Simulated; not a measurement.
# V_P in BP (F-43m), charge +3

Aim: the structure, spin and electronic states of V_P in BP (F-43m) with charge +3. The model is a cell of 54 host atoms with 1 P taken out.

Program: an electronic-structure code. Level of theory: plane-wave PAW DFT, r2SCAN; relaxation and single points of a defect supercell at fixed charge in a uniform background. Results are calculated unless marked as measured.

## (1) Starting point

The cell holds 53 atoms: 27 B and 26 P. Its edges and angles: a = 9.623 Å, b = 9.623 Å, c = 9.623 Å, α = 60.0°, β = 60.0°, γ = 60.0°. It derives from BP (space group F-43m). Nearest the centre at fractional (0.250, 0.583, 0.583): B34 at 1.96 Å, B16 at 1.96 Å, B28 at 1.96 Å, B32 at 1.96 Å, P15 at 3.21 Å, P21 at 3.21 Å, P6 at 3.21 Å, P13 at 3.21 Å. The cell carries charge +3.

As a file:

```xyz
53
Lattice="0.0000 6.8048 6.8048 6.8048 0.0000 6.8048 6.8048 6.8048 0.0000" Properties=species:S:1:pos:R:3 pbc="T T T"
B     0.0000    0.0000    0.0000
P     3.4024    3.4024    3.4024
B     2.2683    2.2683    0.0000
P     5.6707    5.6707    3.4024
B     4.5365    4.5365    0.0000
P     7.9389    7.9389    3.4024
B     2.2683    0.0000    2.2683
P     5.6707    3.4024    5.6707
B     4.5365    2.2683    2.2683
B     6.8048    4.5365    2.2683
P    10.2072    7.9389    5.6707
B     4.5365    0.0000    4.5365
P     7.9389    3.4024    7.9389
B     6.8048    2.2683    4.5365
P    10.2072    5.6707    7.9389
B     9.0731    4.5365    4.5365
P    12.4755    7.9389    7.9389
B     0.0000    2.2683    2.2683
P     3.4024    5.6707    5.6707
B     2.2683    4.5365    2.2683
P     5.6707    7.9389    5.6707
B     4.5365    6.8048    2.2683
P     7.9389   10.2072    5.6707
B     2.2683    2.2683    4.5365
P     5.6707    5.6707    7.9389
B     4.5365    4.5365    4.5365
P     7.9389    7.9389    7.9389
B     6.8048    6.8048    4.5365
P    10.2072   10.2072    7.9389
B     4.5365    2.2683    6.8048
P     7.9389    5.6707   10.2072
B     6.8048    4.5365    6.8048
P    10.2072    7.9389   10.2072
B     9.0731    6.8048    6.8048
P    12.4755   10.2072   10.2072
B     0.0000    4.5365    4.5365
P     3.4024    7.9389    7.9389
B     2.2683    6.8048    4.5365
P     5.6707   10.2072    7.9389
B     4.5365    9.0731    4.5365
P     7.9389   12.4755    7.9389
B     2.2683    4.5365    6.8048
P     5.6707    7.9389   10.2072
B     4.5365    6.8048    6.8048
P     7.9389   10.2072   10.2072
B     6.8048    9.0731    6.8048
P    10.2072   12.4755   10.2072
B     4.5365    4.5365    9.0731
P     7.9389    7.9389   12.4755
B     6.8048    6.8048    9.0731
P    10.2072   10.2072   12.4755
B     9.0731    9.0731    9.0731
P    12.4755   12.4755   12.4755
```

Known beforehand: the electronic dielectric constant, 9.31, and the static one, 9.42, computed on the host (DFPT, PBEsol, on the r2SCAN cell), and a cell off the functional's own equilibrium shifts the ionic part.

The cell's shortest repeat is 9.6 Å.

The run is spin-polarised, with the moment locked to 2 μB.

## (2) Relaxation, r2SCAN

Random displacements of about 0.05 Å break the site symmetry at the start, so that the relaxation can reach a distorted minimum if there is one. Forces are taken on a 2×2×2 shifted mesh. The cell holds 3 electrons fewer than the neutral one, with a uniform background that keeps it neutral on the whole. The moment is locked at 2 μB to get this spin state; other moments, where tried, are runs of their own.

Input file qp3_M2.relax/input.yaml:

```yaml
crystal:
  lattice:
    - [0.0, 2.26826757, 2.26826757]
    - [2.26826757, 0.0, 2.26826757]
    - [2.26826757, 2.26826757, 0.0]
  atoms:
    - { symbol: B, position: [0.0, 0.0, 0.0] }
    - { symbol: P, position: [0.75, 0.75, 0.75] }
  supercell: [3, 3, 3]
  defects: [{ vacancy: 9 }]
total_charge: 3
basis:
  ecutwfc: 500
  xc_grid: 2
hamiltonian:
  xc: r2scan
kpoints:
  mp_grid: { grid: [2, 2, 2], shift: [0.5, 0.5, 0.5] }
magnetization:
  spin_polarized: true
  initial_magnetization: 2
  spin_locking: { lock_magnetization: hard }
scf:
  occupations: { method: fixed }
  max_iter: 60
output:
  forces: true
  charged_corrections: { epsilon: 9.31, static_epsilon: 9.42 }
relax:
  f_tol: 0.02
  max_steps: 80
  random_displacement: { amplitude: 0.05, seed: 3619 }
checkpoint:
  write: "../qp3_M2.relax.run"
  compress: false
  write_wavefunctions: true
  write_every: 100000
```

Command:

```bash
> dft run input.yaml --threads 4 --pin off --max-ram 7536MiB --backend cpu --events-out ev --progress --plain --runs-dir out
```

Numbers of over 12 decimals in the logs are rounded to 6 here.

What it wrote:

```text
[... repeated set-up lines and file paths are left out, and long positions are rounded to six places ...]
Warning: This run holds its total moment fixed (magnetization.spin_locking.lock_magnetization: hard) and mixes its density by anderson or broyden (scf.mixing.algorithm, typed or taken by auto). [...]
Engine: dft, aarch64-unknown-linux-gnu
Pseudopotentials: kind: paw
Pseudopotential: B, paw, valence charge 3, recommended cutoff 500 eV (meta_gga), B.paw
Pseudopotential: P, paw, valence charge 5, recommended cutoff 500 eV (meta_gga), P.paw
Functional definition: r2SCAN
  parameter k0 = 0.174
  parameter k1 = 0.065
  parameter a1 = 4.9479
  exchange = r2scan_x(k0 = k0, k1 = k1, a1 = a1)
  correlation = r2scan_c
Crystal: 53 atoms, lattice volume = 630.197 Å³
Basis set: ecut = 500 eV, 16049 PW (Γ), exchange–correlation on 144×144×144 points (8 copies of the dense FFT grid, shifted against one another)
Bands: 158, of which v1, the nominal top of the filled ones, is band 104 counted from 1 (103 counted from 0)
Symmetry: 1 space group operations
k-points: 4 of 8 (time reversal used)
Non-local potential: B, projectors of the file, l = 0: 2, l = 1: 2, l = 2: 1
Non-local potential: P, projectors of the file, l = 0: 2, l = 1: 2, l = 2: 2
PAW form: soft (Blöchl's): semilocal exchange-correlation on the pseudo side does not see the compensation charge
PAW frozen core: B, regenerated for the run's functional (the file was generated under x = pbe(κ = 0.804, μ = 0.219515), c = pbe(β = 0.066725))
PAW frozen core: P, regenerated for the run's functional (the file was generated under x = pbe(κ = 0.804, μ = 0.219515), c = pbe(β = 0.066725))
PAW one-centre angular grid: B, 302 points (default); XC on 160 Gauss nodes
PAW one-centre angular grid: P, 302 points (default); XC on 160 Gauss nodes
Initial density: superposition of atomic densities (chi_scale 0.1, normalization cell)
Starting moments: Σ|m| = 2 μB on 53 of 53 sites
Initial wavefunctions: pseudopotential atomic-orbital guess
Functional: x = r2scan, c = r2scan; τ floored in thin density (d = 2e-4 eV/Å³)
SCF iter   1: F=—  HF=-24019.862489 eV  |F-HF|=—  |Δ(HF+E_count)|=         —  Δρ=4.25e-2 (↑4.25e-2 ↓4.18e-2)  dr2=4.96e1  dr2_τ=1.21e0  dr2_m=2.01e-2  M=2.000 μB ∫|m|=2.000 μB  β_m=1.20  ethr=3.10e-3  ⟨swp⟩=5.0  Hψ=4452  notcnv=0  defer=389
preconditioner: auto → Resta (q_TF=auto, 2.268 Å⁻¹)  ε∞=4.5  [insulator: Δε(μ)=0.077 eV  Ē_g=11.427 eV  n_scr=136 (ndim 8)  ℏωp=21.3 eV  f_vac=0.000  ε∞_Penn≈4.5]
spin=Collinear: Resta preconditioning applied to the charge; magnetization (m = ρ↑ − ρ↓) channel mixes plain (no charge-response kernel on spin).
SCF iter   2: F=—  HF=-24012.748591 eV  |F-HF|=—  |Δ(HF+E_count)|=    7.11e0  Δρ=2.94e-2 (↑2.94e-2 ↓2.90e-2)  dr2=2.20e1  dr2_τ=3.91e-2  dr2_m=1.12e-3  M=2.000 μB ∫|m|=2.067 μB  β_m=1.20  ethr=3.10e-3  ⟨swp⟩=2.5  Hψ=2036  notcnv=0  defer=414  κ⁻¹=1.0e0(r=1)
SCF iter   3: F=—  HF=-24009.588524 eV  |F-HF|=—  |Δ(HF+E_count)|=    3.16e0  Δρ=1.00e-2 (↑9.91e-3 ↓1.00e-2)  dr2=2.53e0  dr2_τ=8.36e-3  dr2_m=7.22e-3  M=2.000 μB ∫|m|=2.115 μB  β_m=1.20  ethr=3.10e-3  ⟨swp⟩=2.6  Hψ=1742  notcnv=0  defer=412  κ⁻¹=4.8e-2(r=2)
SCF iter   4: F=—  HF=-24009.532662 eV  |F-HF|=—  |Δ(HF+E_count)|=   5.59e-2  Δρ=5.64e-3 (↑5.64e-3 ↓5.62e-3)  dr2=8.84e-1  dr2_τ=2.42e-3  dr2_m=3.43e-4  M=2.000 μB ∫|m|=2.071 μB  β_m=1.20  ethr=1.22e-3  ⟨swp⟩=2.0  Hψ=1326  notcnv=0  defer=412  κ⁻¹=1.6e-2(r=3)
SCF iter   5: F=—  HF=-24009.509596 eV  |F-HF|=—  |Δ(HF+E_count)|=   2.31e-2  Δρ=1.65e-3 (↑1.57e-3 ↓1.65e-3)  dr2=6.88e-2  dr2_τ=3.21e-4  dr2_m=3.84e-4  M=2.000 μB ∫|m|=2.061 μB  β_m=1.20  ethr=4.25e-4  ⟨swp⟩=3.5  Hψ=1771  notcnv=0  defer=416  κ⁻¹=9.0e-4(r=4)
SCF iter   6: F=—  HF=-24009.518301 eV  |F-HF|=—  |Δ(HF+E_count)|=   8.71e-3  Δρ=8.29e-4 (↑7.97e-4 ↓8.29e-4)  dr2=1.54e-2  dr2_τ=1.22e-4  dr2_m=6.63e-5  M=2.000 μB ∫|m|=2.053 μB  β_m=1.20  ethr=3.31e-5  ⟨swp⟩=2.5  Hψ=1464  notcnv=0  defer=416  κ⁻¹=3.0e-4(r=5)
SCF iter   7: F=—  HF=-24009.522373 eV  |F-HF|=—  |Δ(HF+E_count)|=   4.07e-3  Δρ=3.72e-4 (↑3.61e-4 ↓3.72e-4)  dr2=1.99e-3  dr2_τ=5.06e-5  dr2_m=2.24e-5  M=2.000 μB ∫|m|=2.054 μB  β_m=1.20  ethr=7.39e-6  ⟨swp⟩=2.5  Hψ=1712  notcnv=0  defer=416  κ⁻¹=3.2e-5(r=6)
SCF iter   8: F=—  HF=-24009.522833 eV  |F-HF|=—  |Δ(HF+E_count)|=   4.60e-4  Δρ=1.95e-4 (↑1.95e-4 ↓1.85e-4)  dr2=5.63e-4  dr2_τ=1.16e-5  dr2_m=3.75e-6  M=2.000 μB ∫|m|=2.055 μB  β_m=1.20  ethr=9.57e-7  ⟨swp⟩=2.0  Hψ=1881  notcnv=0  defer=416  κ⁻¹=1.1e-5(r=7)
SCF iter   9: F=—  HF=-24009.523124 eV  |F-HF|=—  |Δ(HF+E_count)|=   2.91e-4  Δρ=4.28e-5 (↑4.28e-5 ↓3.20e-5)  dr2=2.80e-5  dr2_τ=2.63e-7  dr2_m=1.41e-6  M=2.000 μB ∫|m|=2.054 μB  β_m=1.20  ethr=2.71e-7  ⟨swp⟩=2.0  Hψ=1594  notcnv=0  defer=416  κ⁻¹=1.4e-6(r=8)
SCF iter  10: F=—  HF=-24009.523139 eV  |F-HF|=—  |Δ(HF+E_count)|=   1.48e-5  Δρ=2.05e-5 (↑2.05e-5 ↓1.93e-5)  dr2=8.82e-6  dr2_τ=1.20e-7  dr2_m=8.33e-8  M=2.000 μB ∫|m|=2.054 μB  β_m=1.20  ethr=4.81e-9  ⟨swp⟩=5.0  Hψ=3654  notcnv=0  κ⁻¹=2.8e-7(r=8)
SCF iter  11: F=—  HF=-24009.523136 eV  |F-HF|=—  |Δ(HF+E_count)|=   2.43e-6  Δρ=9.40e-6 (↑8.25e-6 ↓9.40e-6)  dr2=1.61e-6  dr2_τ=3.39e-8  dr2_m=4.89e-8  M=2.000 μB ∫|m|=2.054 μB  β_m=1.20  ethr=4.24e-9  ⟨swp⟩=4.0  Hψ=2989  notcnv=0  κ⁻¹=8.6e-7(r=8)
SCF iter  12: F=-24009.523136 eV  HF=-24009.523136 eV  |F-HF|=1.02e-7  |Δ(HF+E_count)|=   2.06e-8  Δρ=4.83e-6 (↑4.02e-6 ↓4.83e-6)  dr2=4.58e-7  dr2_τ=5.71e-9  dr2_m=8.56e-9  M=2.000 μB ∫|m|=2.054 μB  ethr=7.73e-10  ⟨swp⟩=3.0  Hψ=2627  notcnv=0
SCF 1 converged in 12 iterations: F = -24009.523136 eV  dr2 = 4.58e-7
  greatest PAW one-centre occupation: 0.775 electrons in one spin orbital (limit 2), on the P atom at site 28 (counted from 0), in its partial waves of l = 0
relax step   1: F+E_penalty+E_count = -24009.52313643 eV  Δ(F+E_penalty+E_count) = +0.000e0 eV  max|allowed force component| = 1.962e0 eV/Å  Δτ_max = 0.0000 Å  (12 SCF iters, dr2 threshold 1.00e-5 eV, accepted)
[... the SCF cycles and remarks between the steps are left out from here to the last step ...]
relax step   2: F+E_penalty+E_count = -24011.36639036 eV  Δ(F+E_penalty+E_count) = -1.843e0 eV  max|allowed force component| = 1.020e0 eV/Å  Δτ_max = 0.1311 Å  (8 SCF iters, dr2 threshold 1.00e-4 eV, accepted)
relax step   3: F+E_penalty+E_count = -24012.00747386 eV  Δ(F+E_penalty+E_count) = -6.411e-1 eV  max|allowed force component| = 5.045e-1 eV/Å  Δτ_max = 0.2000 Å  (9 SCF iters, dr2 threshold 6.50e-5 eV, accepted)
[...]
SCF iter   3: F=—  HF=-24012.103455 eV  |F-HF|=—  |Δ(HF+E_count)|=   2.16e-4  Δρ=2.51e-5 (↑2.51e-5 ↓2.48e-5)  dr2=1.15e-5  dr2_τ=3.56e-8  dr2_m=1.23e-8  M=2.000 μB ∫|m|=2.120 μB  β_m=1.20  ethr=2.72e-8  ⟨swp⟩=2.0  Hψ=1481  notcnv=0  defer=415  κ⁻¹=1.7e-1(r=2)
SCF iter   4: F=—  HF=-24012.103455 eV  |F-HF|=—  |Δ(HF+E_count)|=   2.27e-7  Δρ=9.76e-6 (↑8.65e-6 ↓9.76e-6)  dr2=1.86e-6  dr2_τ=6.78e-9  dr2_m=3.02e-8  M=2.000 μB ∫|m|=2.120 μB  β_m=1.20  ethr=5.52e-9  ⟨swp⟩=2.0  Hψ=1477  notcnv=0  defer=415  κ⁻¹=1.3e-2(r=3)
SCF iter   5: F=—  HF=-24012.103455 eV  |F-HF|=—  |Δ(HF+E_count)|=   6.42e-7  Δρ=3.54e-6 (↑3.54e-6 ↓3.50e-6)  dr2=2.59e-7  dr2_τ=7.39e-10  dr2_m=3.09e-9  M=2.000 μB ∫|m|=2.120 μB  β_m=1.20  ethr=8.94e-10  ⟨swp⟩=2.4  Hψ=1670  notcnv=0  defer=415  κ⁻¹=1.2e-3(r=4)
SCF iter   6: F=—  HF=-24012.103456 eV  |F-HF|=—  |Δ(HF+E_count)|=   6.86e-8  Δρ=1.63e-6 (↑1.63e-6 ↓1.61e-6)  dr2=5.02e-8  dr2_τ=2.87e-10  dr2_m=1.04e-9  M=2.000 μB ∫|m|=2.120 μB  β_m=1.20  ethr=4.81e-11  ⟨swp⟩=4.2  Hψ=3400  notcnv=0  κ⁻¹=6.0e-4(r=5)
SCF iter   7: F=—  HF=-24012.103456 eV  |F-HF|=—  |Δ(HF+E_count)|=   2.16e-8  Δρ=8.13e-7 (↑8.13e-7 ↓7.57e-7)  dr2=1.45e-8  dr2_τ=7.68e-11  dr2_m=3.57e-10  M=2.000 μB ∫|m|=2.120 μB  β_m=1.20  ethr=2.41e-11  ⟨swp⟩=3.4  Hψ=2723  notcnv=0  κ⁻¹=8.2e-5(r=6)
SCF iter   8: F=-24012.103456 eV  HF=-24012.103456 eV  |F-HF|=8.73e-10  |Δ(HF+E_count)|=   7.41e-9  Δρ=3.66e-7 (↑3.13e-7 ↓3.66e-7)  dr2=2.88e-9  dr2_τ=1.85e-11  dr2_m=8.93e-11  M=2.000 μB ∫|m|=2.120 μB  ethr=6.98e-12  ⟨swp⟩=3.4  Hψ=2881  notcnv=0
SCF 8 converged in 8 iterations: F = -24012.103456 eV  dr2 = 2.88e-9
relax step   8: F+E_penalty+E_count = -24012.10345559 eV  Δ(F+E_penalty+E_count) = -2.550e-4 eV  max|allowed force component| = 6.201e-3 eV/Å  Δτ_max = 0.0023 Å  (8 SCF iters, accepted)
NSCF: frozen V_eff on 4 k-points
the band table was solved once a step of the walk had ended and its energy, with any forces and stress, was formed, with the checks that follow a solve (7667 applications of the Hamiltonian). They found nothing against the state; [...]
iter 1 solved again at ethr=1.39e-12 eV; its pass at ethr=3.10e-3 eV (dr2=2.88e-9 eV) is discarded
SCF iter   1: F=—  HF=-24012.103456 eV  |F-HF|=—  |Δ(HF+E_count)|=         —  Δρ=3.65e-7 (↑3.13e-7 ↓3.65e-7)  dr2=2.88e-9  dr2_τ=1.85e-11  dr2_m=8.82e-11  M=2.000 μB ∫|m|=2.120 μB  β_m=1.20  ethr=1.39e-12  ⟨swp⟩=2.8  Hψ=4371  notcnv=0
SCF iter   2: F=-24012.103456 eV  HF=-24012.103456 eV  |F-HF|=5.93e-10  |Δ(HF+E_count)|=  7.75e-10  Δρ=2.49e-7 (↑2.42e-7 ↓2.49e-7)  dr2=1.66e-9  dr2_τ=6.65e-12  dr2_m=6.38e-12  M=2.000 μB ∫|m|=2.120 μB  ethr=1.38e-12  ⟨swp⟩=2.4  Hψ=2125  notcnv=0
SCF 9 converged in 2 iterations: F = -24012.103456 eV  dr2 = 1.66e-9
NSCF: frozen V_eff on 4 k-points
the band table was solved once a step of the walk had ended and its energy, with any forces and stress, was formed, with the checks that follow a solve (4727 applications of the Hamiltonian). They found nothing against the state; [...]
SCF converged after 2 iterations
Stability not checked: this state was not tested for a lower state beside it, because the mixer in use, unlike msr1, does not test its closes by its own steps (another_mixer; see scf.mixing.algorithm and scf.lower_state_search)
Magnetization: 2.0000 μB (105.0000 up, 103.0000 down)
Absolute magnetization: 2.1230 μB (∫|ρ↑−ρ↓|, with the PAW one-centre terms)
Spin contamination: 0.0129 ħ² per cell (⟨S²⟩ above its minimum at these occupations)
Per-site moments (μB) at R_I (Å): [(0.019228, 0.804032), (0.00912795, 0.805541), (0.018150, 0.802591), [... 50 left out ...]
Free energy (F): -24012.103456 eV
Harris-Foulkes:  -24012.103456 eV  (|F-HF|=5.93e-10)
Internal energy: -24012.103456 eV  (E = F + TS)
E sigma→0 (E₀):  -24012.103456 eV
Fermi energy:    8.295842 (↑ 8.375717, ↓ 8.193601) eV
--- Per-component energies (eV) ---
  E_band       = 412.800249
  E_kinetic    = 3138.941239
  E_local      = -2072.478743  (includes V_loc(G=0)·N_el)
  E_nonlocal   = 1156.338832
  E_hartree    = 568.806945
  E_xc         = -2361.365799
  E_vxc        = -2798.239132  (∫ρ·V_xc dr)
  E_paw        = -17129.636959  (= ΣΔE_a)
  E_vpaw       = -277.253673  (= ΣTr[D̂ρ^β])
  E_aug_tail   = -0.000026  (compensation charges beyond the density's cutoff)
  E_vtau       = 127.877783  (kinetic-family band-sum trace: ∫τ·v_τ [+ j·A + Jᵃ·Aᵃ] dr)
  E_ewald      = -7309.849113
  E_core_change = -2.859832  (= ΣΔE_core)
  E_smearing   = -0.000000  (= −TS)
  E_closure    = 0.000000  (closes the sum)
  E_deformation_potential = 47.614020  (in the stress; not in F)
  Σ components = -24012.103456   (vs F -24012.103456, Δ=0.00e0)
--- Forces (eV/Å), atoms counted from 1 ---
  atom   1  B     -0.00037280    -0.00016844     0.00116427
  atom   2  P     -0.00404687    -0.00013229    -0.00282027
  [... 3 atoms left out ...]
  atom   6  P      0.00427160    -0.00422894     0.00351183
  [... 4 atoms left out ...]
  atom  11  P     -0.00073616     0.00039161    -0.00137662
  [... 1 atom left out ...]
  atom  13  P      0.00516640     0.00285745    -0.00529043
  [... 1 atom left out ...]
  atom  15  P     -0.00088580    -0.00599564     0.00031910
  atom  16  B      0.00325563     0.00039998     0.00204863
  [... 10 atoms left out ...]
  atom  27  P     -0.00489258    -0.00016077    -0.00218748
  atom  28  B      0.00174986     0.00495712     0.00043655
  [... 3 atoms left out ...]
  atom  32  B      0.00269074    -0.00070984     0.00314644
  [... 1 atom left out ...]
  atom  34  B     -0.00306851    -0.00413220    -0.00325181
  [... 16 atoms left out ...]
  atom  51  P     -0.00380629     0.00386891     0.00346511
  [... 2 atoms left out ...]
  max |Σ_I F_I| component: 1.14e-3 eV/Å
--- Charged-cell corrections in eV (Makov–Payne, q = +3.000 e, ε = 9.420) ---
  F (periodic)     = -24012.103456  (uncorrected; the corrections below are reported, never added to it)
  E_corr1          = +2.317363  (monopole, q²α_M/2εL)
  F Makov-Payne    = -24009.786092  (F + E_corr1; no measured alignment; for a localised charge, not one spread in a band: unchecked)
  no potential alignment in this run, which stands beside a crystal: run the host's input off dft write-host-input, and read the two finished runs by dft place-levels (neither reads a slab, a wire or a sheet, whose cell leaves a vacuum)
--- Band table (eV; the first three rows and the last of 8) ---
  k-point 0 ↑: bands = ["-7.2031", "-6.1986", "-5.5964", "-5.5963", [... 150 left out ...] "15.0371", "15.1703", "15.5373", "15.5374"]
  k-point 1 ↑: bands = ["-6.8685", "-6.5270", "-6.1754", "-5.9084", [... 150 left out ...] "15.2052", "15.2734", "15.3846", "15.3877"]
  [... further k-points left out ...]
--- Relaxed structure (8 steps of the walk, 7 accepted, 0 SCFs on fresh bases) ---
  F+E_penalty+E_count = -24012.10345559 eV   max|allowed force component| = 6.201e-3 eV/Å
  atoms:
    - { symbol: B, position: [0.000375, -0.000828, -0.000419] }
    - { symbol: P, position: [0.251215, 0.249657, 0.250038] }
    [... 3 atoms left out ...]
    - { symbol: P, position: [0.249299, 0.251157, 0.918645] }
    [... 4 atoms left out ...]
    - { symbol: P, position: [0.249339, 0.581270, 0.918083] }
    [... 1 atom left out ...]
    - { symbol: P, position: [0.249304, 0.918246, 0.251551] }
    [... 1 atom left out ...]
    - { symbol: P, position: [0.249354, 0.917675, 0.581687] }
    - { symbol: B, position: [-0.034456, 0.677902, 0.678311] }
    [... 10 atoms left out ...]
    - { symbol: P, position: [0.585763, 0.581286, 0.581668] }
    - { symbol: B, position: [0.345969, 0.297517, 0.678285] }
    [... 3 atoms left out ...]
    - { symbol: B, position: [0.345987, 0.677886, 0.297885] }
    [... 1 atom left out ...]
    - { symbol: B, position: [0.345261, 0.677169, 0.677583] }
    [... 16 atoms left out ...]
    - { symbol: P, position: [0.919224, 0.918255, 0.581626] }
    [... 2 atoms left out ...]
```

Elapsed: 6.6 min, on 4 threads of Arm Neoverse V2, shared host; peak memory 3.5 GiB; 26 min of CPU time.

Relaxation path:

| step | energy less that of the first step (eV) | largest force component (eV/Å) |
| --- | --- | --- |
| 1 | 0.0000 | 1.9624 |
| 2 | -1.8433 | 1.0201 |
| 3 | -2.4843 | 0.5045 |
| 4 | -2.4841 | 0.3422 |
| 5 | -2.5606 | 0.2396 |
| 6 | -2.5801 | 0.0227 |
| 7 | -2.5801 | 0.0226 |
| 8 | -2.5803 | 0.0062 |

Relaxation step 4 was tried and not accepted.

The atoms that moved most (Å, from the sites as typed, ahead of the random displacement, the mean shift of all atoms taken out):

| atom | dx | dy | dz | length |
| --- | --- | --- | --- | --- |
| B16 | 0.161 | -0.160 | -0.160 | 0.277 |
| B32 | -0.160 | -0.160 | 0.161 | 0.277 |
| B28 | -0.160 | 0.161 | -0.159 | 0.277 |
| B34 | 0.151 | 0.151 | 0.151 | 0.261 |
| P25 | 0.001 | 0.027 | 0.004 | 0.027 |
| P21 | 0.001 | 0.004 | 0.027 | 0.027 |
| P47 | 0.004 | 0.026 | 0.001 | 0.027 |
| P51 | 0.004 | 0.001 | 0.026 | 0.027 |

The largest force component ends at 0.0062 eV/Å, within the tolerance of 0.02 eV/Å. The energy fell by 2.58 eV, counted from the randomly displaced start.

The atoms nearest to the centre after the run:

| atom | distance (Å) |
| --- | --- |
| B34 | 2.226 |
| B16 | 2.235 |
| B32 | 2.243 |
| B28 | 2.246 |
| P45 | 3.201 |
| P51 | 3.203 |
| P47 | 3.205 |
| P8 | 3.206 |
| P15 | 3.207 |
| P4 | 3.208 |
| P13 | 3.208 |
| P11 | 3.208 |
| P6 | 3.212 |
| P27 | 3.213 |
| P25 | 3.215 |
| P21 | 3.217 |

[end of part 1 of 2]

[Logs are printed without paths, hosts, clocks, repeated set-up lines and the standing remarks that a program may print on its own settings, such as how far it seeks lower states.]

[Hosts, paths, dates, database ids (printed as entryN), source tags and the programs' standing remarks are cut or masked in the printed files.]

[A defect's name tells the site on which it was built; relaxed atoms can leave that site.]

[For some hosts the program warned that the k-mesh of the response run may be too coarse for force constants and the static dielectric constant; such warnings are not shown here.]
